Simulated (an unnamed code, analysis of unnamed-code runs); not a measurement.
# A defect in a sheet: F_I in monolayer YI3, part 2 of 3

Question: what does F_I cost in monolayer YI3, which spin state does it take, and where do its states lie against the vacuum level? Model: a cell of 32 host atoms with 1 I taken out and 1 F put in, with vacuum above and below.

unnamed code; plane-wave PAW DFT, PBE; supercells relaxed in a periodic cell with vacuum, the primitive cell and the final single points with the Coulomb interaction cut along the normal.

So far. Step 4 (Band edges against the vacuum level): The band edges were searched for over the zone, on the density of this mesh. The valence top lies 6.62 eV and the conduction bottom 3.48 eV below the vacuum level: a gap of 3.14 eV.

## (5) Relaxing the neutral defect

Level of this step: plane-wave PAW DFT, PBE, fully periodic cell with vacuum; relaxation of a defect in a monolayer at fixed charge, a uniform background where charged (unnamed code).

Atoms start from random displacements, so no symmetry is imposed. The relaxation runs in a plain periodic cell, 18 Å high against 34 Å with the cut-off, with 14 Å between the perfect sheet and its image; that is cheaper, but a defect with a dipole feels the field of its images there.

The input, q0.relax/input.yaml:

```yaml
crystal:
  lattice:
    - [15.41521775, 0.0, 0.0]
    - [-7.70760888, 13.34997018, 0.0]
    - [0.0, 0.0, 18.0]
  atoms:
    - { symbol: "Y", position: [0.00540166, 0.16612334, 0.50000068] }
    - { symbol: "Y", position: [0.33873499, 0.33279001, 0.49999932] }
    - { symbol: I, position: [-0.00695374, 0.49945861, 0.5981915] }
    - { symbol: I, position: [0.35109233, 0.17847874, 0.5981915] }
    - { symbol: I, position: [0.17206639, 0.32043267, 0.5981915] }
    - { symbol: I, position: [0.35109039, 0.49945474, 0.4018085] }
    - { symbol: I, position: [0.49304432, 0.32043461, 0.4018085] }
    - { symbol: I, position: [0.17207026, 0.17848068, 0.4018085] }
    - { symbol: "Y", position: [0.00540166, 0.66612334, 0.50000068] }
    - { symbol: "Y", position: [0.33873499, 0.83279001, 0.49999932] }
    - { symbol: I, position: [-0.00695374, 0.99945861, 0.5981915] }
    - { symbol: I, position: [0.35109233, 0.67847874, 0.5981915] }
    - { symbol: I, position: [0.17206639, 0.82043267, 0.5981915] }
    - { symbol: I, position: [0.35109039, 0.99945474, 0.4018085] }
    - { symbol: I, position: [0.49304432, 0.82043461, 0.4018085] }
    - { symbol: I, position: [0.17207026, 0.67848068, 0.4018085] }
    - { symbol: "Y", position: [0.50540166, 0.16612334, 0.50000068] }
    - { symbol: "Y", position: [0.83873499, 0.33279001, 0.49999932] }
    - { symbol: F, position: [0.49304626, 0.49945861, 0.5981915] }
    - { symbol: I, position: [0.85109233, 0.17847874, 0.5981915] }
    - { symbol: I, position: [0.67206639, 0.32043267, 0.5981915] }
    - { symbol: I, position: [0.85109039, 0.49945474, 0.4018085] }
    - { symbol: I, position: [0.99304432, 0.32043461, 0.4018085] }
    - { symbol: I, position: [0.67207026, 0.17848068, 0.4018085] }
    - { symbol: "Y", position: [0.50540166, 0.66612334, 0.50000068] }
    - { symbol: "Y", position: [0.83873499, 0.83279001, 0.49999932] }
    - { symbol: I, position: [0.49304626, 0.99945861, 0.5981915] }
    - { symbol: I, position: [0.85109233, 0.67847874, 0.5981915] }
    - { symbol: I, position: [0.67206639, 0.82043267, 0.5981915] }
    - { symbol: I, position: [0.85109039, 0.99945474, 0.4018085] }
    - { symbol: I, position: [0.99304432, 0.82043461, 0.4018085] }
    - { symbol: I, position: [0.67207026, 0.67848068, 0.4018085] }
basis:
  ecutwfc: 420
  xc_grid: 2
hamiltonian:
  xc: pbe
kpoints:
  mp_grid: { grid: [2, 2, 1] }
scf:
  occupations: { method: fixed }
  max_iter: 100
output:
  forces: true
relax:
  f_tol: 0.02
  max_steps: 80
  random_displacement: { amplitude: 0.05, seed: 5532 }
```

On the command line:

```sh
$ dft run input.yaml --threads 8 --pin off --max-ram 13189MiB --backend cpu --events-out ev --progress --plain --runs-dir out
```

Numbers of over 12 decimals in the logs are rounded to 6 here.

What it wrote:

```text
[...]
Crystal: 32 atoms, lattice volume = 3704.269 Å³
Basis set: ecut = 420 eV, 72385 PW (Γ), exchange–correlation on 216×216×250 points (8 copies of the dense FFT grid, shifted against one another)
Bands: 292, of which v1, the nominal top of the filled ones, is band 243 counted from 1 (242 counted from 0)
Symmetry: 1 space group operations
k-points: 4
[...]
SCF iter   1: F=—  HF=-204438.858930 eV  |F-HF|=—  |Δ(HF+E_count)|=         —  Δρ=8.66e-4  dr2=5.44e-2  ethr=1.77e-3  ⟨swp⟩=5.0  Hψ=3701  notcnv=0  defer=162
[...]
SCF iter   7: F=-204438.873464 eV  HF=-204438.873463 eV  |F-HF|=1.01e-6  |Δ(HF+E_count)|=   1.58e-5  Δρ=3.32e-6  dr2=6.90e-7  ethr=2.06e-9  ⟨swp⟩=4.0  Hψ=3608  notcnv=0
SCF 1 converged in 7 iterations: F = -204438.873464 eV  dr2 = 6.90e-7
[...]
relax step   1: F+E_penalty+E_count = -204438.87346409 eV  Δ(F+E_penalty+E_count) = +0.000e0 eV  max|allowed force component| = 1.804e0 eV/Å  Δτ_max = 0.0000 Å  (7 SCF iters, dr2 threshold 1.00e-5 eV, accepted)
[...]
relax step   2: F+E_penalty+E_count = -204439.59164539 eV  Δ(F+E_penalty+E_count) = -7.182e-1 eV  max|allowed force component| = 1.867e0 eV/Å  Δτ_max = 0.1997 Å  (7 SCF iters, dr2 threshold 1.00e-4 eV, accepted)
relax step   3: F+E_penalty+E_count = -204440.24921010 eV  Δ(F+E_penalty+E_count) = -6.576e-1 eV  max|allowed force component| = 1.798e0 eV/Å  Δτ_max = 0.1902 Å  (6 SCF iters, dr2 threshold 1.00e-4 eV, accepted)
relax step   4: F+E_penalty+E_count = -204440.85588868 eV  Δ(F+E_penalty+E_count) = -6.067e-1 eV  max|allowed force component| = 1.404e0 eV/Å  Δτ_max = 0.1956 Å  (6 SCF iters, dr2 threshold 1.00e-4 eV, accepted)
relax step   5: F+E_penalty+E_count = -204441.20760485 eV  Δ(F+E_penalty+E_count) = -3.517e-1 eV  max|allowed force component| = 5.047e-1 eV/Å  Δτ_max = 0.1905 Å  (6 SCF iters, dr2 threshold 1.00e-4 eV, accepted)
relax step   6: F+E_penalty+E_count = -204441.38479125 eV  Δ(F+E_penalty+E_count) = -1.772e-1 eV  max|allowed force component| = 2.234e-1 eV/Å  Δτ_max = 0.1946 Å  (6 SCF iters, dr2 threshold 3.29e-5 eV, accepted)
relax step   7: F+E_penalty+E_count = -204441.44651661 eV  Δ(F+E_penalty+E_count) = -6.173e-2 eV  max|allowed force component| = 2.013e-1 eV/Å  Δτ_max = 0.2000 Å  (6 SCF iters, dr2 threshold 6.45e-6 eV, accepted)
relax step   8: F+E_penalty+E_count = -204441.47337857 eV  Δ(F+E_penalty+E_count) = -2.686e-2 eV  max|allowed force component| = 9.396e-2 eV/Å  Δτ_max = 0.1622 Å  (6 SCF iters, dr2 threshold 7.94e-6 eV, accepted)
relax step   9: F+E_penalty+E_count = -204441.47285791 eV  Δ(F+E_penalty+E_count) = +5.207e-4 eV  max|allowed force component| = 7.115e-2 eV/Å  Δτ_max = 0.0915 Å  (6 SCF iters, dr2 threshold 1.92e-6 eV, rejected (line search))
[...]
relax step  10: F+E_penalty+E_count = -204441.48035603 eV  Δ(F+E_penalty+E_count) = -6.977e-3 eV  max|allowed force component| = 8.399e-3 eV/Å  Δτ_max = 0.0458 Å  (7 SCF iters, accepted)
SCF converged after 7 iterations
Free energy (F): -204441.480356 eV
[...]
Internal energy: -204441.480356 eV  (E = F + TS)
E sigma→0 (E₀):  -204441.480356 eV
Fermi energy:    -2.727449 eV
[...]
--- Forces (eV/Å), atoms counted from 1 ---
  atom   1  Y     -0.00221353     0.00400202    -0.00241569
  atom   2  Y      0.00424742    -0.00640234    -0.00356612
  atom   3  I      0.00267094    -0.00034817    -0.00029913
  atom   4  I     -0.00337727     0.00264466     0.00049843
  atom   5  I     -0.00068373     0.00133465    -0.00018018
  atom   6  I     -0.00131745    -0.00038785     0.00090884
  atom   7  I     -0.00118955    -0.00238259    -0.00486210
  atom   8  I      0.00163606    -0.00221965    -0.00147443
  atom   9  Y      0.00246269     0.00171500    -0.00258235
  atom  10  Y     -0.00110498     0.00137078    -0.00347697
  atom  11  I     -0.00130798    -0.00498451     0.00107791
  atom  12  I      0.00033343    -0.00198532     0.00090045
  atom  13  I     -0.00236026    -0.00240254     0.00085854
  atom  14  I     -0.00314422    -0.00048456     0.00084522
  atom  15  I      0.00109354     0.00093145    -0.00222052
  atom  16  I      0.00105752     0.00470897     0.00106625
  atom  17  Y      0.00123916    -0.00272809     0.00343248
  atom  18  Y     -0.00040589    -0.00247995    -0.00265867
  atom  19  F     -0.00053221     0.00219909     0.00839859
  atom  20  I     -0.00057806     0.00019686     0.00111020
  atom  21  I      0.00218632    -0.00005338     0.00035188
  atom  22  I      0.00245512     0.00016749     0.00056912
  atom  23  I      0.00182426    -0.00487429     0.00098554
  atom  24  I     -0.00101773    -0.00148216     0.00162257
  atom  25  Y      0.00423297     0.00452099    -0.00121400
  atom  26  Y      0.00130229     0.00005764     0.00355198
  atom  27  I     -0.00170749     0.00395238    -0.00034530
  atom  28  I      0.00032882     0.00147159     0.00049157
  atom  29  I     -0.00088423    -0.00218550     0.00106415
  atom  30  I     -0.00382611     0.00046491     0.00004722
  atom  31  I     -0.00229654     0.00249611     0.00139960
  atom  32  I      0.00094049     0.00316921    -0.00388311
  max |Σ_I F_I| component: 6.38e-5 eV/Å
--- Relaxed structure (10 steps of the walk, 9 accepted, 0 SCFs on fresh bases) ---
  F+E_penalty+E_count = -204441.48035603 eV   max|allowed force component| = 8.399e-3 eV/Å
  atoms:
    - { symbol: Y, position: [0.007944, 0.163817, 0.502684] }
    - { symbol: Y, position: [0.346037, 0.351490, 0.496284] }
    - { symbol: I, position: [-0.000423, 0.499349, 0.598469] }
    - { symbol: I, position: [0.367531, 0.207626, 0.603025] }
    - { symbol: I, position: [0.176381, 0.327306, 0.597055] }
    - { symbol: I, position: [0.343462, 0.499201, 0.383633] }
    - { symbol: I, position: [0.500027, 0.329167, 0.404311] }
    - { symbol: I, position: [0.177097, 0.180101, 0.406441] }
    - { symbol: Y, position: [0.009284, 0.666059, 0.501924] }
    - { symbol: Y, position: [0.343222, 0.834635, 0.502711] }
    - { symbol: I, position: [-0.011265, 0.995121, 0.602238] }
    - { symbol: I, position: [0.348089, 0.671057, 0.596946] }
    - { symbol: I, position: [0.175267, 0.819137, 0.601254] }
    - { symbol: I, position: [0.353279, 1.004077, 0.408090] }
    - { symbol: I, position: [0.496205, 0.818547, 0.406455] }
    - { symbol: I, position: [0.176786, 0.684412, 0.401962] }
    - { symbol: Y, position: [0.508235, 0.172993, 0.504531] }
    - { symbol: Y, position: [0.842644, 0.332505, 0.501974] }
    - { symbol: F, position: [0.450257, 0.499291, 0.542385] }
    - { symbol: I, position: [0.855660, 0.179547, 0.601319] }
    - { symbol: I, position: [0.679048, 0.323489, 0.601951] }
    - { symbol: I, position: [0.856013, 0.499215, 0.403303] }
    - { symbol: I, position: [0.991764, 0.314150, 0.402006] }
    - { symbol: I, position: [0.671979, 0.180196, 0.405557] }
    - { symbol: Y, position: [0.493687, 0.647052, 0.496165] }
    - { symbol: Y, position: [0.834361, 0.825515, 0.504414] }
    - { symbol: I, position: [0.492767, 1.003270, 0.602345] }
    - { symbol: I, position: [0.854574, 0.674905, 0.601811] }
    - { symbol: I, position: [0.659014, 0.790982, 0.602873] }
    - { symbol: I, position: [0.848512, 0.994531, 0.408022] }
    - { symbol: I, position: [0.990870, 0.818232, 0.405430] }
    - { symbol: I, position: [0.669952, 0.669468, 0.404110] }
```

The job ended after 5.3 min (8 threads of Arm Neoverse V2, shared host; peak memory 9.8 GiB).

In the next tables energies count from the displaced start, and moves from the positions in the input.

Relaxation path:

```tsv
step	energy less that of the first step (eV)	largest force component (eV/Å)
1	0.0000	1.8036
2	-0.7182	1.8673
3	-1.3757	1.7975
4	-1.9824	1.4041
5	-2.3341	0.5047
6	-2.5113	0.2234
7	-2.5731	0.2013
8	-2.5999	0.0940
9	-2.5994	0.0712
10	-2.6069	0.0084
```

Relaxation step 9 was tried and not accepted.

The atoms that moved most (Å, from the sites as typed, ahead of the random displacement, the mean shift of all atoms taken out):

```tsv
atom	dx	dy	dz	length
F19	-0.661	0.000	-1.005	1.203
I4	0.026	0.392	0.086	0.402
I29	0.023	-0.391	0.083	0.400
I6	-0.118	-0.001	-0.328	0.349
Y25	-0.036	-0.252	-0.070	0.264
Y2	-0.034	0.252	-0.068	0.263
I7	0.038	0.119	0.044	0.133
I14	-0.004	0.064	0.112	0.129
```

Final coordinates:

```xyz
32
Lattice="15.4152 0.0000 0.0000 -7.7076 13.3500 0.0000 0.0000 0.0000 18.0000" Properties=species:S:1:pos:R:3
Y    -1.1402    2.1870    9.0483
Y     2.6251    4.6924    8.9331
I    -3.8553    6.6663   10.7724
I     4.0653    2.7718   10.8544
I     0.1962    4.3695   10.7470
I     1.4469    6.6643    6.9054
I     5.1709    4.3944    7.2776
I     1.3418    2.4043    7.3159
Y    -4.9906    8.8919    9.0346
Y    -1.1422   11.1423    9.0488
I    -7.8437   13.2848   10.8403
I     0.1936    8.9586   10.7450
I    -3.6118   10.9355   10.8226
I    -2.2932   13.4044    7.3456
I     1.3401   10.9276    7.3162
I    -2.5500    9.1369    7.2353
Y     6.5012    2.3094    9.0816
Y    10.4267    4.4389    9.0355
F     3.0925    6.6655    9.7629
I    11.8063    2.3970   10.8237
I     7.9743    4.3186   10.8351
I     9.3479    6.6645    7.2594
I    12.8669    4.1939    7.2361
I     8.9698    2.4056    7.3000
Y     2.6231    8.6381    8.9310
Y     6.4991   11.0206    9.0795
I    -0.1367   13.3936   10.8422
I     7.9715    9.0100   10.8326
I     4.0623   10.5596   10.8517
I     5.4145   13.2770    7.3444
I     8.9679   10.9234    7.2977
I     5.1675    8.9374    7.2740
```

The atoms nearest to the centre after the run:

```tsv
atom	distance (Å)
F19	1.242
Y25	2.942
Y2	2.953
I29	3.892
I4	3.910
I12	4.314
I5	4.324
I32	4.346
I7	4.354
```

With the common shift of the atoms taken out, the largest displacement is 1.20 Å, and the sheet with its defect is 0.41 Å thicker than the perfect one.

[end of part 2 of 3]

[Logs are printed without paths, hosts, clocks, repeated set-up lines and the standing remarks that a program may print on its own settings, such as how far it seeks lower states.]

[Hosts, paths, dates, database ids (printed as entryN), source tags and the programs' standing remarks are cut or masked in the printed files.]

[Maps of the electrostatic potential energy from the unnamed code leave out the sawtooth potential of an applied field or a dipole correction, so their vacuum need not be flat.]
